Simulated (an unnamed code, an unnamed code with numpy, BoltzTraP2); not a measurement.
# GeI2: hole mobility, acoustic against temperature, fitted and tested on a withheld row

The database entry behind the starting cell has ideal inner coordinates that were not refined, so it need not match the best structure at ambient conditions.

System: GeI2, 1 Ge and 2 I in the cell, space group P-3m1. Cell as run: a = 4.195, b = 4.195, c = 6.908 Å, angles 90.0, 90.0, 120.0°, 3 atoms. From the study “What limits the mobility in GeI2”.

Method: DFT PBEsol, scalar-relativistic, plane waves, PAW (unnamed code). Settings shared by all rows: cutoff 420 eV. The relaxation-time mobilities include in-scattering, computed again from the inputs after a first pass without it. The continuum model cannot tell whether a carrier traps itself on a few atoms, as holes do in many halides and oxides. Two models stand side by side: the polaron model dresses the carrier and counts polar modes alone, while the relaxation-time model keeps the bare mass and adds acoustic and impurity scattering, so their mobilities need not agree. Hellwarth's formula also reads low where kT is well under the phonon energy, by about 3kT/2ħω. These are closed-form models on parabolic, isotropic bands, good for trends.

Models at n = N_ionised = 1e16 cm^-3; no intervalley or optical deformation scattering.

Results; the value marked ? is withheld:

```csv
temperature (K),"hole mobility, acoustic (cm²/Vs)"
100,526.0
150,286.0
200,186.0
300,101.0
400,?
500,47.0
700,28.4
```

**Question.** Fit the rows given and predict the hole mobility, acoustic at temperature = 400 K.

**Law.** Phonon-limited mobilities often follow a power of the temperature over a limited range, a straight line of ln μ against ln T. Only rows from 200 K up are used. In symbols, ln μ = c0 + c1 ln T, with hole mobility, acoustic in cm²/Vs.

**Fit.** Least squares on 4 rows: the means are 5.94195 for ln T and 4.25932 for ln μ; the sums about the means are Sxx = 0.916402 and Sxy = -1.37442. So c1 = Sxy/Sxx = -1.4998 and c0 = 4.25932 − c1 × 5.94195 = 13.171.

```csv
temperature (K),ln T,ln μ,computed,fit,computed − fit
200,5.2983,5.2257,186.0,185.79,0.21
300,5.7038,4.6151,101.0,101.13,-0.13
500,6.2146,3.8501,47.0,47.01,-0.01
700,6.5511,3.3464,28.4,28.38,0.02
```

The exponent is c1 = -1.5, so μ goes as T^-1.5 over this range. This recovers the T^(−3/2) law that the deformation-potential formula has built in.

**Prediction.** At temperature = 400 K, ln T = 5.9915, the fit gives ln μ = 4.1849, so the law predicts 65.69 cm²/Vs. The computed value is 65.7 cm²/Vs, within one unit of its last digit of the prediction. The row lies between fitted rows, so this is an interpolation.

Measured cost of this study's runs, whether or not they are used above (PBEsol, GeI2, 3 atoms), all on 2 threads of Arm Neoverse V2, shared host:

| program | run | k-mesh | cutoff | dense mesh | runs | wall time |
| --- | --- | --- | --- | --- | --- | --- |
| unnamed code | SCF | 6×6×4 | 420 eV | – | 2 | 2 to 2.2 s each |
| unnamed code | cell relaxation | 9×9×4 | 420 eV | – | 2 | 18 to 19 s each |
| unnamed code | SCF, dense-mesh levels and bands, from a saved state | 9×9×4 | 420 eV | 18×18×8 | 1 | 21 s |
| unnamed code | SCF and states at listed k-points, from a saved state | 9×9×4 | 420 eV | – | 3 | 4.5 to 16 s each |
| BoltzTraP2 | BoltzTraP2 interpolation and integration | – | – | 18×18×8 | 1 | 3.7 s |
| unnamed code | relaxation of atoms and states at listed k-points | 6×6×4 | 420 eV | – | 6 | 8.6 to 16 s each |
| unnamed code | DFPT phonons | 9×9×4 | 420 eV | – | 1 | 3.7 min |

[Launcher and loader lines and one remark on files are left out of these logs.]

[Logs are printed without paths, hosts, clocks, repeated set-up lines and the standing remarks that a program may print on its own settings, such as how far it seeks lower states.]

[Hosts, paths, dates, database ids (printed as entryN), source tags and the programs' standing remarks are cut or masked in the printed files.]
